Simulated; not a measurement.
# GeI2 (model structure) sheet: optical absorption

Aim: how much light one layer of GeI2 (model structure) absorbs, and at which energies. The structure is a model built here, which may or may not match a known phase.

Main program and level: unnamed code; DFT, PBE, plane-wave PAW, default files, scalar-relativistic, independent-particle optical response without local fields.

This is a report of a sequence of runs, with most program output left out.

### Step 1. The structure

The cell holds 3 atoms: 2 I and 1 Ge. Its edges and angles: a = 4.306 Å, b = 4.306 Å, c = 30.816 Å, α = 90.0°, β = 90.0°, γ = 120.0°. All Pb replaced by Ge in a single layer of PbI2. Vacuum lies along c. The height across the vacuum is the one that the program set for its solve, not the one typed.

### Step 2. Relaxation

Spectra hang on bond lengths, so the cell is first brought to its minimum.

This step: DFT, PBE, plane-wave PAW, default files, scalar-relativistic, relaxation.

input.yaml reads:

```yaml
crystal:
  lattice:
    - [4.30550519, 0.0, 0.0]
    - [-2.15275259, 3.72867687, 0.0]
    - [0.0, 0.0, 19.712828]
  atoms:
    - { symbol: I, position: [0.33333333, 0.66666667, 0.41102439] }
    - { symbol: I, position: [0.66666667, 0.33333333, 0.58897561] }
    - { symbol: Ge, position: [0.0, 0.0, 0.5] }
  periodic: [true, true, false]
kpoints:
  mp_grid: { grid: [7, 7, 1] }
scf:
  occupations: { method: fermi_dirac, width: 0.05 }
hamiltonian:
  xc: pbe
  pseudopotentials: { kind: paw }
output:
  forces: true
  stress: true
relax:
  f_tol: 0.02
  max_steps: 50
  cell: {}
```

Launch:

```
$ dft run input.yaml --threads 4 --pin off --max-ram 8192MiB --backend cpu --events-out ev --progress --plain --runs-dir out
```

Wall time 5.6 s (4 threads of Intel Xeon Platinum 8375C at 2.90GHz (Ice Lake), shared host); peak memory 0.9 GiB; 19 s of CPU time.

With the open boundary the program solves in a cell lengthened to 30.8 Å along the normal; volumes below are of that cell.

Relaxation path:

| step | energy less that of the first step (eV) | largest force component (eV/Å) | volume (Å³) |
| --- | --- | --- | --- |
| 1 | 0.0000 | 0.0505 | 494.71 |
| 2 | -0.0006 | 0.0171 | 494.73 |
| 3* | -0.0006 | 0.0171 | 494.73 |

Relaxation steps marked * repeat the geometry before them on a plane-wave basis chosen anew for their cell, so energy and pressure can jump there.

Forces are held to the 12 operations that the run works with; a distortion that breaks them can't arise in this run.

| cell as run | before | after | change |
| --- | --- | --- | --- |
| a (Å) | 4.306 | 4.306 | +0.0 % |
| b (Å) | 4.306 | 4.306 | +0.0 % |

The atoms that moved most (Å, along periodic axes as changes of fractional coordinates times the final cell, across vacuum about the mean position):

| atom | dx | dy | dz | length |
| --- | --- | --- | --- | --- |
| I1 | 0.000 | 0.000 | 0.017 | 0.017 |
| I2 | 0.000 | 0.000 | -0.017 | 0.017 |

Final coordinates:

```
I Ge
1.0
     4.30557    0.00000    0.00000
    -2.15279    3.72873    0.00000
     0.00000    0.00000   30.81584
I Ge
2 1
Direct
  0.33333 0.66667 0.26348
  0.66667 0.33333 0.37622
  0.00000 0.00000 0.31985
```

### Step 3. Ground state and bands

The self-consistent density comes first; it also tells whether there is a gap, which decides the occupations and the need for a Drude term.

This step: DFT, PBE, plane-wave PAW, default files, scalar-relativistic, ground state.

The cell differs from the one that the last finished run ended in (c 30.816 → 18.470 Å).

input.yaml reads:

```yaml
crystal:
  lattice:
    - [4.3055703597, -2.9e-09, 0.0]
    - [-2.1527851774, 3.7287333108, 0.0]
    - [0.0, 0.0, 18.47]
  atoms:
    - { symbol: I, position: [0.3333333333, 0.6666666667, 0.405954154] }
    - { symbol: I, position: [0.6666666667, 0.3333333333, 0.594045846] }
    - { symbol: Ge, position: [0.0, 0.0, 0.5] }
kpoints:
  mp_grid: { grid: [7, 7, 1] }
  band_path:
    path:
      - [0.0, 0.0, 0.0]
      - [0.5, 0.0, 0.0]
      - [0.33333333, 0.33333333, 0.0]
      - [0.0, 0.0, 0.0]
    npoints: 20
scf:
  occupations: { method: fermi_dirac, width: 0.05 }
  n_extra_bands: 7
hamiltonian:
  xc: pbe
  pseudopotentials: { kind: paw }
output:
  forces: true
  stress: true
  populations: true
  write_bands: true
  write_density: true
  write_potential: true
  elf: true
  volumetric_format: npy
```

It took 4.3 s on 4 threads; peak memory 0.76 GiB.

This step gave:

```
free energy                  : -19321.8354 eV
Fermi energy                 : -0.7466 eV
gap by band count            : 2.116 eV
electrons                    : 48
symmetry operations          : 12
gap on the k-mesh            : 2.116 eV
gap on the path              : 2.091 eV
least direct gap on the path : 2.537 eV
```

There is a gap, 2.09 eV on the path, so no carriers' term is needed. The cell is left with forces up to 0.02 eV/Å after its relaxation.

Electronic bands along the path, in eV, zero at the Fermi level; v1 is the highest filled band, c1 the lowest empty one:

| point | v4 | v3 | v2 | v1 | c1 | c2 | c3 | c4 |
| --- | --- | --- | --- | --- | --- | --- | --- | --- |
| Γ | -2.13 | -1.89 | -1.89 | -1.65 | 1.00 | 1.65 | 1.65 | 4.24 |
| halfway | -2.86 | -2.32 | -1.87 | -1.29 | 1.64 | 2.20 | 2.56 | 4.69 |
| M | -3.28 | -2.31 | -2.04 | -1.95 | 1.85 | 2.52 | 2.83 | 4.23 |
| halfway | -3.50 | -2.35 | -2.28 | -1.47 | 2.37 | 2.48 | 2.81 | 4.80 |
| K | -3.93 | -2.34 | -2.34 | -1.32 | 2.57 | 2.57 | 2.98 | 6.04 |
| halfway | -2.78 | -2.38 | -2.09 | -1.15 | 1.88 | 2.38 | 2.51 | 4.89 |
| Γ | -2.13 | -1.89 | -1.89 | -1.65 | 1.00 | 1.65 | 1.65 | 4.24 |

ELF in the ca plane at fractional y = 0.000, with atoms of Ge within 0.2 Å of it. It is the smooth field of the valence electrons, not physical close to the nuclei.

Ten even steps from '0' (0.00) to '9' (0.76), each cell a mean:
```
00000000000000000014521353000000000000000000
00000000000000011223555542221000000000000000
00000000000000246664444445665310000000000000
00000000000002479997421368998631000000000000
00000000000013689999511379999741000000000000
00000000000002589998511379999741000000000000
00000000000001368886332357887420000000000000
00000000000000123443455543443100000000000000
00000000000000000114543552100000000000000000
00000000000000000014410353000000000000000000
```
Atoms in or near the plane, at fractional coordinates: Ge at (0.50, 0.00).

Electrostatic potential energy in the ca plane at fractional y = 0.000, with atoms of Ge within 0.2 Å of it. With pseudopotentials it is smooth inside the atoms' cores, unlike the true potential.

Ten even steps from '0' (-17 eV) to '9' (4 eV), each cell a mean:
```
99999999999999999985000037999999999999999999
99999999999999999987300168999999999999999999
99999999999999999888765688899999999999999999
99999999999999998778888887789999999999999999
99999999999999998667899887678999999999999999
99999999999999998767889887678999999999999999
99999999999999998888877888889999999999999999
99999999999999999988633478899999999999999999
99999999999999999986100048999999999999999999
99999999999999999985000027999999999999999999
```
Atoms in or near the plane, at fractional coordinates: Ge at (0.50, 0.00).

### Step 4. Spectrum

With the density converged, the vertical transitions are summed over the zone.

This step: DFT, PBE, plane-wave PAW, default files, scalar-relativistic, independent-particle optical response without local fields.

input.yaml, the sections that differ from step 3:

```yaml
kpoints:
  mp_grid: { grid: [7, 7, 1] }
scf:
  occupations: { method: fixed }
output:
  optics:
    e_range: [0, 15]
    de: 0.05
    sigma: 0.1
    nscf_kmesh: { grid: [15, 15, 1] }
    bands: { spectra_wanted_up_to: 15 }
# crystal, hamiltonian: as in step 3
```

It took 27 s on 4 threads; peak memory 1.4 GiB.

This step gave:

| Item | Value |
| --- | --- |
| static polarisability along x | 4.355 Å |
| onset (0.5 % absorbance, or the direct gap if higher) | 2.535 eV |
| strongest absorbance peak | 3.884 eV |
| peak absorbance | 22.74 % |
| least direct gap on the mesh | 2.535 eV |
| bands summed | 82 |
| spectra valid up to | 20.20 eV |
| program's estimate of the k-sum error in Im epsilon | 0.08 % |
| electrons in the f-sum | 22.47 |

The absorbance of the free sheet, E ∥ x or y has structure finer than the step of the table below, so its rows give means over 0.5 eV, whole bins alone (the curve runs from 0 to 15 eV). Peaks (eV: height): 3.90: 22.7, 5.05: 14.6, 6.15: 5.99, 7.65: 15.5.

The absorbance of the free sheet, E ∥ x or y by photon energy; means over each step:

| photon energy (eV) | absorbance of the free sheet, E ∥ x or y (%) |
| --- | --- |
| 2.0 | 0 |
| 2.5 | 1.80 |
| 3.0 | 13.4 |
| 3.5 | 19.7 |
| 4.0 | 19.6 |
| 4.5 | 14.3 |
| 5.0 | 11.8 |
| 5.5 | 2.26 |
| 6.0 | 3.00 |
| 6.5 | 3.44 |
| 7.0 | 3.68 |
| 7.5 | 10.0 |
| 8.0 | 12.8 |
| 8.5 | 9.24 |
| 9.0 | 7.58 |
| 9.5 | 8.08 |
| 10.0 | 8.85 |
| 10.5 | 7.03 |
| 11.0 | 6.90 |
| 11.5 | 5.04 |
| 12.0 | 4.19 |
| 12.5 | 4.01 |
| 13.0 | 3.80 |
| 13.5 | 3.32 |
| 14.0 | 2.98 |
| 14.5 | 3.19 |

Im polarisability per area, E ∥ x or y against photon energy; read off at these points:

| photon energy (eV) | Im polarisability per area, E ∥ x or y (Å) |
| --- | --- |
| 2.00 | 0 |
| 2.50 | 0.940 |
| 3.00 | 9.53 |
| 3.50 | 11.0 |
| 3.85 | 12.1 |
| 4.00 | 10.1 |
| 4.50 | 6.28 |
| 5.00 | 5.11 |
| 5.50 | 0.305 |
| 6.00 | 0.581 |
| 6.50 | 0.742 |
| 7.00 | 0.886 |
| 7.50 | 2.38 |
| 7.65 | 3.79 |
| 8.00 | 3.02 |
| 8.50 | 1.71 |
| 9.00 | 1.37 |
| 9.50 | 1.47 |
| 10.00 | 1.52 |
| 10.50 | 1.04 |
| 11.00 | 0.989 |
| 11.50 | 0.697 |
| 12.00 | 0.586 |
| 12.50 | 0.530 |
| 13.00 | 0.515 |
| 13.50 | 0.398 |
| 14.00 | 0.321 |
| 14.50 | 0.360 |
| 15.00 | 0.521 |

Re polarisability per area, E ∥ x or y against photon energy:

| photon energy (eV) | Re polarisability per area, E ∥ x or y (Å) |
| --- | --- |
| 0.0 | 4.36 |
| 0.5 | 4.43 |
| 1.0 | 4.67 |
| 1.5 | 5.18 |
| 2.0 | 6.20 |
| 2.5 | 9.67 |
| 3.0 | 10.5 |
| 3.5 | 4.68 |
| 4.0 | -3.52 |
| 4.5 | -3.86 |
| 5.0 | -2.68 |
| 5.5 | -3.20 |
| 6.0 | -0.440 |
| 6.5 | -0.418 |
| 7.0 | 0.158 |
| 7.5 | 2.00 |
| 8.0 | -0.320 |
| 8.5 | -1.25 |
| 9.0 | -0.940 |
| 9.5 | -0.780 |
| 10.0 | -0.841 |
| 10.5 | -1.12 |
| 11.0 | -1.07 |
| 11.5 | -1.19 |
| 12.0 | -0.891 |
| 12.5 | -0.906 |
| 13.0 | -0.756 |
| 13.5 | -0.718 |
| 14.0 | -0.644 |
| 14.5 | -0.555 |
| 15.0 | -0.494 |

### Step 5. Static response with local fields

Perturbation theory gives the static response with local fields and the functional's kernel, and it needs no empty bands.

This step: DFT, PBE, plane-wave PAW, default files, scalar-relativistic, static field response by perturbation theory with local fields.

input.yaml, the sections that differ from step 4:

```yaml
crystal:
  lattice:
    - [4.3055703597, -2.9e-09, 0.0]
    - [-2.1527851774, 3.7287333108, 0.0]
    - [0.0, 0.0, 18.47]
  atoms:
    - { symbol: I, position: [0.3333333333, 0.6666666667, 0.405954154] }
    - { symbol: I, position: [0.6666666667, 0.3333333333, 0.594045846] }
    - { symbol: Ge, position: [0.0, 0.0, 0.5] }
  periodic: [true, true, false]
dielectric: {}
# kpoints, scf, hamiltonian: as in step 4
# output: removed
```

It took 58 s on 4 threads; peak memory 1.8 GiB; 3.5 min of CPU time.

Read-outs, printed or worked out from the files:

- static polarisability along x: 3.962 Å

Polarisability per area with local fields (Å):

```
3.96 0.00 0.00
0.00 3.96 0.00
0.00 0.00 0.45
```

Diagonal elements. Born, by row:

| atom | Z*xx (e) | Z*yy (e) | Z*zz (e) |
| --- | --- | --- | --- |
| I1 | -2.276 | -2.276 | -0.156 |
| I2 | -2.276 | -2.276 | -0.156 |
| Ge3 | 4.551 | 4.551 | 0.312 |

The principal values of the polarisability per area with local fields are 0.45, 3.96 and 3.96 Å.

### Step 6. Summary of results

| Quantity | Value |
| --- | --- |
| gap on the path | 2.09 eV |
| least direct gap on the path | 2.54 eV |
| static polarisability along x | 4.36 Å |
| onset (0.5 % absorbance, or the direct gap if higher) | 2.53 eV |
| strongest absorbance peak | 3.88 eV |
| peak absorbance | 22.7 % |
| static polarisability along x (static response with local fields) | 3.96 Å |

At this level (PBE, independent particles) the GeI2 sheet has a static in-plane polarisability of 4.36 Å (3.96 Å with local fields) and absorbs 0.0 % of green light at normal incidence. The gap is indirect (2.09 eV), so absorption without phonons can begin only at the direct gap of 2.54 eV. Lines 0.1 eV wide carry a tail of absorption under the direct gap, past the threshold already at 2.44 eV. In the base run the highest peak of the absorbance is 22.7 % of normally incident light, at 3.88 eV (E ∥ x, up to 15 eV). With local fields and the functional's kernel the static response is 3.96 against 4.36 for independent particles (-9 %). In the base spectrum excitons and phonon-assisted transitions are missing, and so are local fields; PBE gaps are as a rule too small, which pulls the onset down and the polarisability up. In the base run ε includes the program's bounded estimate of what the bands above those summed add. Spin-orbit coupling is left out although heavy atoms are present. In the base run the cell is 18.5 Å high, and the in-plane polarisability is (ε − 1) times that height over 4π; a run in another cell uses its own height.

[Logs are printed without paths, hosts, clocks, repeated set-up lines and the standing remarks that a program may print on its own settings, such as how far it seeks lower states.]

[Hosts, paths, dates, database ids (printed as entryN), source tags and the programs' standing remarks are cut or masked in the printed files.]
